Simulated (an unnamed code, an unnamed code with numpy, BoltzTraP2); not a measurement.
## Cs3Bi: |S| of electrons against n = N_ionised, fitted and tested on a withheld row

System: Cs3Bi, 3 Cs and 1 Bi in the cell, space group Fm-3m. Cell as run: a = 6.494, b = 6.494, c = 6.494 Å, angles 60.0, 60.0, 60.0°, 4 atoms. From the study “What limits the mobility in Cs3Bi”.

Method: DFT PBEsol, scalar-relativistic, plane waves, PAW (unnamed code). Settings shared by all rows: cutoff 420 eV. The relaxation-time mobilities include in-scattering, computed again from the inputs after a first pass without it. The continuum model cannot tell whether a carrier traps itself on a few atoms, as holes do in many halides and oxides. Two models stand side by side: the polaron model dresses the carrier and counts polar modes alone, while the relaxation-time model keeps the bare mass and adds acoustic and impurity scattering, so their mobilities need not agree. Hellwarth's formula also reads low where kT is well under the phonon energy, by about 3kT/2ħω. These are closed-form models on parabolic, isotropic bands, good for trends.

Parabolic valleys; elastic rates added, polar scattering with in-scattering (Rode's ladder).

Results; the value marked ? is withheld:

```tsv
n = N_ionised (cm⁻³)	|S| of electrons (μV/K)
1.000e15	853
1.000e16	655
1.000e17	?
1.000e18	264
1.000e19	98
1.000e20	24
```

**Question.** Fit the rows given and predict the |S| of electrons at n = N_ionised = 1.000e17 cm⁻³.

**Law.** For a non-degenerate semiconductor the Seebeck coefficient moves by (k/e) ln 10 = 198 μV/K for each decade of carriers, a straight line in log10 n. Only rows with |S| over 200 μV/K (a picked bound, near the onset of degeneracy) and past any maximum of |S| are used. In symbols, S = c0 + c1 log10 n, with |S| of electrons in μV/K.

**Fit.** Least squares on 3 rows: the means are 16.3333 for log10 n and 590.667 for the value; the sums about the means are Sxx = 4.66667 and Sxy = -915.667. So c1 = Sxy/Sxx = -196.21 and c0 = 590.667 − c1 × 16.3333 = 3795.5.

```tsv
n = N_ionised (cm⁻³)	log10 n	computed	fit	computed − fit
1.000e15	15	853	852.3	0.7
1.000e16	16	655	656.1	-1.1
1.000e18	18	264	263.7	0.3
```

The slope is -196 μV/K a decade, 99 % of the non-degenerate 198.

**Prediction.** At n = N_ionised = 1.000e17 cm⁻³, log10 n = 17, so the law predicts 459.9 μV/K. The computed value is 457 μV/K, 2.9 below the prediction (0.6 % of it). The row lies between fitted rows, so this is an interpolation.

Measured cost of this study's runs, whether or not they are used above (PBEsol, Cs3Bi, 4 atoms), all on 2 threads of Arm Neoverse V2, shared host:

| program | run | k-mesh | cutoff | dense mesh | runs | wall time |
| --- | --- | --- | --- | --- | --- | --- |
| unnamed code | SCF | 4×4×4 | 420 eV | – | 1 | 1.8 s |
| unnamed code | cell relaxation | 8×8×8 | 420 eV | – | 2 | 8.9 to 20 s each |
| unnamed code | SCF, dense-mesh levels and bands, from a saved state | 8×8×8 | 420 eV | 12×12×12 | 1 | 13 s |
| unnamed code | SCF and states at listed k-points, from a saved state | 8×8×8 | 420 eV | – | 1 | 21 s |
| BoltzTraP2 | BoltzTraP2 interpolation and integration | – | – | 12×12×12 | 1 | 3.3 s |
| unnamed code | SCF and states at listed k-points | 6×6×6 | 420 eV | – | 4 | 3.6 to 5.9 s each |
| unnamed code | relaxation of atoms and states at listed k-points | 6×6×6 | 420 eV | – | 2 | 9.8 to 14 s each |
| unnamed code | DFPT phonons | 8×8×8 | 420 eV | – | 1 | 3.8 min |

[Launcher and loader lines and one remark on files are left out of these logs.]

[Logs are printed without paths, hosts, clocks, repeated set-up lines and the standing remarks that a program may print on its own settings, such as how far it seeks lower states.]

[Hosts, paths, dates, database ids (printed as entryN), source tags and the programs' standing remarks are cut or masked in the printed files.]
